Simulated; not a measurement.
# Charge state 0 of V_N-V_Al in AlN (F-43m)

How does the lattice of AlN (F-43m) respond to V_N-V_Al at charge 0, and which states lie at the filling edge? The model is a cell of 54 host atoms with 1 N and 1 Al taken out.

Program: an electronic-structure code. Level of theory: plane-wave PAW DFT, r2SCAN and PBEsol; relaxation and single points of a defect supercell. Results are calculated unless marked as measured.

Most raw output is cut from this account.

## 1. Set-up

The cell holds 52 atoms: 26 Al and 26 N. Cell: a = 9.270 Å, b = 9.270 Å, c = 9.270 Å, α = 60.0°, β = 60.0°, γ = 60.0°. It derives from AlN (space group F-43m). Nearest the centre at fractional (0.375, 0.375, 0.542): N12 at 2.38 Å, N24 at 2.38 Å, Al31 at 2.38 Å, Al43 at 2.38 Å, Al27 at 2.38 Å, N28 at 2.38 Å, N10 at 3.23 Å, N16 at 3.23 Å.

As a file:

```xyz
52
Lattice="0.0000 6.5546 6.5546 6.5546 0.0000 6.5546 6.5546 6.5546 0.0000" Properties=species:S:1:pos:R:3 pbc="T T T"
Al    0.0000    0.0000    0.0000
N     1.0924    1.0924    1.0924
Al    2.1849    2.1849    0.0000
N     3.2773    3.2773    1.0924
Al    4.3698    4.3698    0.0000
N     5.4622    5.4622    1.0924
Al    2.1849    0.0000    2.1849
N     3.2773    1.0924    3.2773
Al    4.3698    2.1849    2.1849
N     5.4622    3.2773    3.2773
Al    6.5546    4.3698    2.1849
N     7.6471    5.4622    3.2773
Al    4.3698    0.0000    4.3698
N     5.4622    1.0924    5.4622
Al    6.5546    2.1849    4.3698
N     7.6471    3.2773    5.4622
Al    8.7395    4.3698    4.3698
N     9.8320    5.4622    5.4622
Al    0.0000    2.1849    2.1849
N     1.0924    3.2773    3.2773
Al    2.1849    4.3698    2.1849
N     3.2773    5.4622    3.2773
Al    4.3698    6.5546    2.1849
N     5.4622    7.6471    3.2773
Al    2.1849    2.1849    4.3698
N     3.2773    3.2773    5.4622
Al    4.3698    4.3698    4.3698
N     7.6471    7.6471    5.4622
Al    4.3698    2.1849    6.5546
N     5.4622    3.2773    7.6471
Al    6.5546    4.3698    6.5546
N     7.6471    5.4622    7.6471
Al    8.7395    6.5546    6.5546
N     9.8320    7.6471    7.6471
Al    0.0000    4.3698    4.3698
N     1.0924    5.4622    5.4622
Al    2.1849    6.5546    4.3698
N     3.2773    7.6471    5.4622
Al    4.3698    8.7395    4.3698
N     5.4622    9.8320    5.4622
Al    2.1849    4.3698    6.5546
N     3.2773    5.4622    7.6471
Al    4.3698    6.5546    6.5546
N     5.4622    7.6471    7.6471
Al    6.5546    8.7395    6.5546
N     7.6471    9.8320    7.6471
Al    4.3698    4.3698    8.7395
N     5.4622    5.4622    9.8320
Al    6.5546    6.5546    8.7395
N     7.6471    7.6471    9.8320
Al    8.7395    8.7395    8.7395
N     9.8320    9.8320    9.8320
```

Screening for the image-charge correction: ε∞ = 4.64, ε0 = 8.52, computed on the host (DFPT, PBEsol, on the r2SCAN cell), and a cell off the functional's own equilibrium shifts the ionic part.

The cell's shortest repeat is 9.3 Å.

## 2. Relaxing the atoms, r2SCAN

Each atom starts 0.05 Å or so off its site in a random direction: a symmetric start keeps its symmetry, and would miss off-centre moves and Jahn–Teller distortions. Forces are taken at one point at (¼, ¼, ¼).

File q0.relax/input.yaml:

```yaml
crystal:
  lattice:
    - [0.0, 6.55463774, 6.55463774]
    - [6.55463774, 0.0, 6.55463774]
    - [6.55463774, 6.55463774, 0.0]
  atoms:
    - { symbol: Al, position: [0.0, 0.0, 0.0] }
    - { symbol: "N", position: [0.08333333, 0.08333333, 0.08333333] }
    - { symbol: Al, position: [0.0, 0.0, 0.33333333] }
    - { symbol: "N", position: [0.08333333, 0.08333333, 0.41666667] }
    - { symbol: Al, position: [0.0, 0.0, 0.66666667] }
    - { symbol: "N", position: [0.08333333, 0.08333333, 0.75] }
    - { symbol: Al, position: [0.0, 0.33333333, 0.0] }
    - { symbol: "N", position: [0.08333333, 0.41666667, 0.08333333] }
    - { symbol: Al, position: [0.0, 0.33333333, 0.33333333] }
    - { symbol: "N", position: [0.08333333, 0.41666667, 0.41666667] }
    - { symbol: Al, position: [0.0, 0.33333333, 0.66666667] }
    - { symbol: "N", position: [0.08333333, 0.41666667, 0.75] }
    - { symbol: Al, position: [0.0, 0.66666667, 0.0] }
    - { symbol: "N", position: [0.08333333, 0.75, 0.08333333] }
    - { symbol: Al, position: [0.0, 0.66666667, 0.33333333] }
    - { symbol: "N", position: [0.08333333, 0.75, 0.41666667] }
    - { symbol: Al, position: [0.0, 0.66666667, 0.66666667] }
    - { symbol: "N", position: [0.08333333, 0.75, 0.75] }
    - { symbol: Al, position: [0.33333333, 0.0, 0.0] }
    - { symbol: "N", position: [0.41666667, 0.08333333, 0.08333333] }
    - { symbol: Al, position: [0.33333333, 0.0, 0.33333333] }
    - { symbol: "N", position: [0.41666667, 0.08333333, 0.41666667] }
    - { symbol: Al, position: [0.33333333, 0.0, 0.66666667] }
    - { symbol: "N", position: [0.41666667, 0.08333333, 0.75] }
    - { symbol: Al, position: [0.33333333, 0.33333333, 0.0] }
    - { symbol: "N", position: [0.41666667, 0.41666667, 0.08333333] }
    - { symbol: Al, position: [0.33333333, 0.33333333, 0.33333333] }
    - { symbol: "N", position: [0.41666667, 0.41666667, 0.75] }
    - { symbol: Al, position: [0.33333333, 0.66666667, 0.0] }
    - { symbol: "N", position: [0.41666667, 0.75, 0.08333333] }
    - { symbol: Al, position: [0.33333333, 0.66666667, 0.33333333] }
    - { symbol: "N", position: [0.41666667, 0.75, 0.41666667] }
    - { symbol: Al, position: [0.33333333, 0.66666667, 0.66666667] }
    - { symbol: "N", position: [0.41666667, 0.75, 0.75] }
    - { symbol: Al, position: [0.66666667, 0.0, 0.0] }
    - { symbol: "N", position: [0.75, 0.08333333, 0.08333333] }
    - { symbol: Al, position: [0.66666667, 0.0, 0.33333333] }
    - { symbol: "N", position: [0.75, 0.08333333, 0.41666667] }
    - { symbol: Al, position: [0.66666667, 0.0, 0.66666667] }
    - { symbol: "N", position: [0.75, 0.08333333, 0.75] }
    - { symbol: Al, position: [0.66666667, 0.33333333, 0.0] }
    - { symbol: "N", position: [0.75, 0.41666667, 0.08333333] }
    - { symbol: Al, position: [0.66666667, 0.33333333, 0.33333333] }
    - { symbol: "N", position: [0.75, 0.41666667, 0.41666667] }
    - { symbol: Al, position: [0.66666667, 0.33333333, 0.66666667] }
    - { symbol: "N", position: [0.75, 0.41666667, 0.75] }
    - { symbol: Al, position: [0.66666667, 0.66666667, 0.0] }
    - { symbol: "N", position: [0.75, 0.75, 0.08333333] }
    - { symbol: Al, position: [0.66666667, 0.66666667, 0.33333333] }
    - { symbol: "N", position: [0.75, 0.75, 0.41666667] }
    - { symbol: Al, position: [0.66666667, 0.66666667, 0.66666667] }
    - { symbol: "N", position: [0.75, 0.75, 0.75] }
  host:
    repeats: [3, 3, 3]
    atoms:
      - { symbol: Al, position: [0.0, 0.0, 0.0] }
      - { symbol: "N", position: [0.25, 0.25, 0.25] }
basis:
  ecutwfc: 500
  xc_grid: 2
hamiltonian:
  xc: r2scan
kpoints:
  mp_grid: { grid: [1, 1, 1], shift: [0.25, 0.25, 0.25] }
scf:
  occupations: { method: fixed }
  max_iter: 60
output:
  forces: true
  charged_corrections:
    epsilon: 4.64
    static_epsilon: 8.52
    defect_position: [0.375, 0.375, 0.541667]
relax:
  f_tol: 0.02
  max_steps: 80
  random_displacement: { amplitude: 0.05, seed: 3564 }
checkpoint:
  write: "../q0.relax.run"
  compress: false
  write_wavefunctions: true
  write_every: 100000
```

The run is started by

```bash
> dft run input.yaml --threads 4 --pin off --max-ram 7536MiB --backend cpu --events-out ev --progress --plain --runs-dir out
```

The job ended after 2.3 min (4 threads of Arm Neoverse V1, shared host; peak memory 1.1 GiB; 8.7 min of CPU time).

The steps of the relaxation:

| step | energy less that of the first step (eV) | largest force component (eV/Å) |
| --- | --- | --- |
| 1 | 0.0000 | 2.0939 |
| 2 | -1.5697 | 1.0765 |
| 3 | -2.1906 | 0.2550 |
| 4 | -2.2346 | 0.2850 |
| 5 | -2.2635 | 0.1520 |
| 6 | -2.2888 | 0.0713 |
| 7 | -2.2753 | 0.2834 |
| 8 | -2.2965 | 0.0469 |
| 9 | -2.3176 | 0.1609 |
| 10 | -2.0947 | 0.7268 |
| 11 | -2.3227 | 0.2028 |
| 12 | -2.3166 | 0.2464 |
| 13 | -2.3339 | 0.0239 |
| 14 | -2.3343 | 0.0149 |

Relaxation steps 7, 10, 12 were tried and not accepted.

The atoms that moved most (Å, from the sites as typed, ahead of the random displacement, the mean shift of all atoms taken out):

| atom | dx | dy | dz | length |
| --- | --- | --- | --- | --- |
| Al27 | -0.185 | -0.184 | -0.203 | 0.331 |
| Al43 | -0.177 | 0.198 | 0.176 | 0.319 |
| Al31 | 0.200 | -0.176 | 0.175 | 0.319 |
| N28 | 0.088 | 0.088 | 0.115 | 0.169 |
| N24 | -0.094 | 0.084 | -0.078 | 0.148 |
| N12 | 0.083 | -0.096 | -0.076 | 0.148 |
| Al25 | -0.070 | -0.069 | 0.001 | 0.098 |
| Al7 | -0.067 | -0.018 | 0.059 | 0.091 |

The largest force component ends at 0.0149 eV/Å, within the tolerance of 0.02 eV/Å. The energy fell by 2.33 eV, counted from the randomly displaced start.

Neighbours of the ideal centre at the end:

| atom | distance (Å) |
| --- | --- |
| N12 | 2.510 |
| N24 | 2.519 |
| N28 | 2.535 |
| Al31 | 2.668 |
| Al43 | 2.677 |
| Al27 | 2.680 |
| Al11 | 3.206 |
| Al23 | 3.211 |
| Al17 | 3.211 |
| Al33 | 3.220 |
| Al39 | 3.221 |
| N10 | 3.222 |
| Al45 | 3.225 |
| N22 | 3.227 |
| N16 | 3.231 |
| N38 | 3.240 |

## 3. Single point on the relaxed structure

Defect states can disperse in a cell of this size, so the energy is taken again at a 2×2×2 shifted mesh, on the relaxed structure. This run also reports how far each state near the gap is spread.

The sampling is now a 2×2×2 shifted mesh.

File q0.point/input.yaml:

```yaml
crystal:
  checkpoint: "../q0.relax.run"
  host: checkpoint
basis:
  ecutwfc: 500
  xc_grid: 2
hamiltonian:
  xc: r2scan
kpoints:
  mp_grid: { grid: [2, 2, 2], shift: [0.5, 0.5, 0.5] }
scf:
  occupations: { method: fermi_dirac, width: 0.01 }
  max_iter: 60
output:
  forces: true
  eigenvalues: true
  charged_corrections:
    epsilon: 4.64
    static_epsilon: 8.52
    defect_position: [0.375, 0.375, 0.541667]
  eigenstates: { localisation: true }
  populations: true
  band_densities: [{ bands: [v1, v1] }, { bands: [c1, c1] }]
  write_density: true
  write_potential: true
  volumetric_format: npy
checkpoint:
  read: "../q0.relax.run"
  write: "../q0.point.run"
  compress: false
  write_wavefunctions: false
  write_every: 100000
```

Elapsed: 46 s, on 4 threads; peak memory 2.4 GiB.

Under r2SCAN at a 2×2×2 shifted mesh the largest force component on this structure is 0.17 eV/Å, so it isn't at rest in these settings.

States next to the filling edge at the first k-point, on the run's own zero (eigenstates.tsv). The participation number counts the atoms that a state is spread over, of 52; bands count from 0.

| spin | band | energy (eV) | occupation | participation | largest share on | share |
| --- | --- | --- | --- | --- | --- | --- |
| both | 98 | 6.130 | 2.00 | 14.1 | N28 | 0.21 |
| both | 99 | 6.135 | 2.00 | 14.9 | N12 | 0.15 |
| both | 100 | 6.307 | 2.00 | 9.8 | N28 | 0.25 |
| both | 101 | 6.484 | 2.00 | 6.3 | N12 | 0.24 |
| both | 102 | 7.659 | 2.00 | 4.2 | N28 | 0.46 |
| both | 103 | 7.881 | 2.00 | 3.8 | N12 | 0.36 |
| both | 104 | 8.444 | 0.00 | 9.1 | Al31 | 0.18 |
| both | 105 | 10.996 | 0.00 | 34.7 | Al27 | 0.06 |
| both | 106 | 11.216 | 0.00 | 33.8 | Al31 | 0.07 |
| both | 107 | 11.253 | 0.00 | 26.5 | Al27 | 0.11 |
| both | 108 | 11.568 | 0.00 | 30.5 | Al27 | 0.12 |

Under r2SCAN at the first k-point of a 2×2×2 shifted mesh, the highest filled state is spread over 4 of 52 atoms, and the lowest empty one, 0.56 eV above it, is spread over 9 of 52 atoms.

Löwdin populations of the atoms near the centre, and their excess over far atoms of the same element, which can also hold differences between inequivalent host sites (the log counts sites from 0):

| atom | distance from the centre (Å) | electrons | excess |
| --- | --- | --- | --- |
| N12 | 2.51 | 6.082 | 0.019 |
| N24 | 2.52 | 6.082 | 0.019 |
| N28 | 2.54 | 6.074 | 0.012 |
| Al31 | 2.67 | 1.848 | -0.021 |
| Al43 | 2.68 | 1.848 | -0.021 |
| Al27 | 2.68 | 1.849 | -0.020 |
| Al11 | 3.21 | 1.873 | 0.004 |
| Al23 | 3.21 | 1.872 | 0.004 |

Smooth density of the highest filled band in the ac plane at fractional y = 0.375, through the centre, with atoms of Al and N within 0.45 Å of it.

Ten steps, logarithmic in the rise over the least value, from '_' (0.00 Å⁻³) to '@' (0.42 Å⁻³), each cell a mean:
```
____________________________________________________
..__....____________::::..____________________..::::
::__::::..__..::::..::----::__________________::--==
++::==++--....::====--==++==::__........::..__::==++
**==##%%**--..::==**##++++++--....--==::==--....--++
++==%%@@%%++::..--**%%%%**====::..::==++==++--..::==
--::**@@%%**--..::==##%%##--::::....--==::====::..::
..__--****++--..__::==++++==....____..::....::::..__
____..--====--..____::------..________..______..____
______..::::....______....::..______________________
__________....______________________________________
____________________________________________________
____________________________________________________
____________________________________________________
____________________________________________________
____________________________________________________
____________________________________________________
____________________________________________________
____________________..____________....______________
______________________..__________....______________
______________________....________......____________
__________________..::..________________::::..______
____________________..::..______________::::..______
__________________________________________..________
```
Columns run along a (9.3 Å), rows up along c (9.3 Å). Atoms in or near the plane, at fractional coordinates: Al at (0.01, 0.99), N at (0.08, 0.09), Al at (0.00, 0.33), N at (0.08, 0.42), Al at (0.00, 0.67), N at (0.06, 0.76), Al at (0.33, 0.99), N at (0.42, 0.09), Al at (0.32, 0.32), N at (0.43, 0.76), Al at (0.67, 0.00), N at (0.75, 0.09), Al at (0.71, 0.32), N at (0.75, 0.42) and more.

Smooth density of the lowest empty band in the ac plane at fractional y = 0.375, through the centre, with atoms of Al and N within 0.45 Å of it.

Ten steps, logarithmic in the rise over the least value, from '0' (0.00 Å⁻³) to '9' (0.12 Å⁻³), each cell a mean:
```
00000000013444210001244431
10000000012222210000122221
31000011113321100000000122
44211111223543100000000023
55343111345554310011110023
33565211246743310022221012
11465310135763110012211000
00244310013453100000100000
00122211111222210000000000
00011223333322110000000000
00101244555544210100111111
21321356677766531231232223
54453257788888763354454334
56465257899999986356465444
45445347999999997435444433
23213325899999998523422321
01001222579999998522320010
00000222246777777412221000
00000123443355554244321000
00000001367632221477521000
00000000137863001588510000
00110000235654211355453200
00000001246752111112676420
00000000135664100001466531
```
Columns run along a (9.3 Å), rows up along c (9.3 Å). Atoms in or near the plane, at fractional coordinates: Al at (0.01, 0.99), N at (0.08, 0.09), Al at (0.00, 0.33), N at (0.08, 0.42), Al at (0.00, 0.67), N at (0.06, 0.76), Al at (0.33, 0.99), N at (0.42, 0.09), Al at (0.32, 0.32), N at (0.43, 0.76), Al at (0.67, 0.00), N at (0.75, 0.09), Al at (0.71, 0.32), N at (0.75, 0.42) and more.

(Part 1 of 2 ends here.)

[Logs are printed without paths, hosts, clocks, repeated set-up lines and the standing remarks that a program may print on its own settings, such as how far it seeks lower states.]

[Hosts, paths, dates, database ids (printed as entryN), source tags and the programs' standing remarks are cut or masked in the printed files.]

[A defect's name tells the site on which it was built; relaxed atoms can leave that site.]

[For some hosts the program warned that the k-mesh of the response run may be too coarse for force constants and the static dielectric constant; such warnings are not shown here.]
